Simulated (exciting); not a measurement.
Consider CdCl2, space group P1.

```cif
data_structure
_symmetry_space_group_name_H-M 'P 1'
_symmetry_Int_Tables_number 1
_cell_length_a 4.1121
_cell_length_b 4.1153
_cell_length_c 5.1672
_cell_angle_alpha 89.752
_cell_angle_beta 89.582
_cell_angle_gamma 89.909
_cell_volume 87.44
loop_
_atom_site_label
_atom_site_type_symbol
_atom_site_fract_x
_atom_site_fract_y
_atom_site_fract_z
_atom_site_occupancy
Cd1 Cd 0.83488 0.15919 0.99285 1
Cl2 Cl 0.82064 0.66166 0.72033 1
Cl3 Cl 0.33038 0.16629 0.26624 1
```

Absorber: atom 1, with 4 Cl at 2.49 Å (tetrahedral, site symmetry 1). Method: exciting, all-electron LAPW+lo, LDA, exchange and screened direct term (singlet BSE), 4×3×3 shifted k points, 31 conduction bands, |G+q| up to 3 bohr⁻¹ (2 in the exchange term), full RPA screening with nempty = 59, Lorentzian half width 1.25 eV.

Q: Predict the Cd L₃ near-edge structure at this level.

Bound core exciton? Yes on this mesh: the first bright state (over 5 % of the brightest) lies at -1.45 eV from the Kohn–Sham onset and at -1.98 eV from the lowest bare transition of its own mesh. Maxima (height): 2.2 eV (0.65), 6.9 eV (0.97), 9.2 eV (0.94), 12.1 eV (1.00) and 18.1 eV (0.97).

Energy from the Kohn–Sham onset, core level to the lowest empty state found on the meshes used; Im ε in relative units:

```tsv
E (eV)	Im ε
-10.0	0.03
-9.5	0.03
-9.0	0.03
-8.5	0.03
-8.0	0.04
-7.5	0.04
-7.0	0.04
-6.5	0.05
-6.0	0.05
-5.5	0.06
-5.0	0.07
-4.5	0.08
-4.0	0.09
-3.5	0.11
-3.0	0.14
-2.5	0.18
-2.0	0.24
-1.5	0.28
-1.0	0.30
-0.5	0.30
0.0	0.33
0.5	0.39
1.0	0.48
1.5	0.58
2.0	0.64
2.5	0.64
3.0	0.63
3.5	0.64
4.0	0.70
4.5	0.79
5.0	0.90
5.5	0.95
6.0	0.96
6.5	0.97
7.0	0.97
7.5	0.95
8.0	0.92
8.5	0.92
9.0	0.94
9.5	0.93
10.0	0.92
10.5	0.92
11.0	0.95
11.5	0.98
12.0	1.00
12.5	0.99
13.0	0.96
13.5	0.93
14.0	0.91
14.5	0.90
15.0	0.90
15.5	0.90
16.0	0.89
16.5	0.89
17.0	0.91
17.5	0.95
18.0	0.97
18.5	0.96
19.0	0.93
19.5	0.89
20.0	0.85
```

A mesh of 36 points doesn't converge binding energies, and fine structure above the first lines is partly noise of the mesh. Exchange and the short-range direct term aren't converged in the kernel cutoff. The zero comes from the unshifted 4×4×3 ground-state mesh; it is exact only where the band minimum lies on that mesh. The conduction states carry no spin here, so the exchange coupling to the spinor core hole is only partly held. This core level is treated alone, with no coupling to its spin–orbit partner. The structure is a Materials Project entry, computed there, and may be a hypothetical form.

Measured cost of this study's runs, whether or not they are used above (exciting, LDA, LAPW, CdCl2, 3 atoms), all on 4 MPI ranks of Intel Xeon 6975P-C (Granite Rapids), shared host:

| run | k-mesh | empty bands | runs | wall time |
| --- | --- | --- | --- | --- |
| SCF | 4×4×3 | – | 2 | 24 s each |
| core-level BSE | 4×3×3 | 31 | 1 | 12 min |

Each time is that of one step. Some steps read the files of earlier runs, which need not all be listed here.

[Banner, clock and machine lines of the logs are left out without a mark of their own.]

[Logs are printed without paths, hosts, clocks, repeated set-up lines and the standing remarks that a program may print on its own settings, such as how far it seeks lower states.]

[Hosts, paths, dates, database ids (printed as entryN), source tags and the programs' standing remarks are cut or masked in the printed files.]
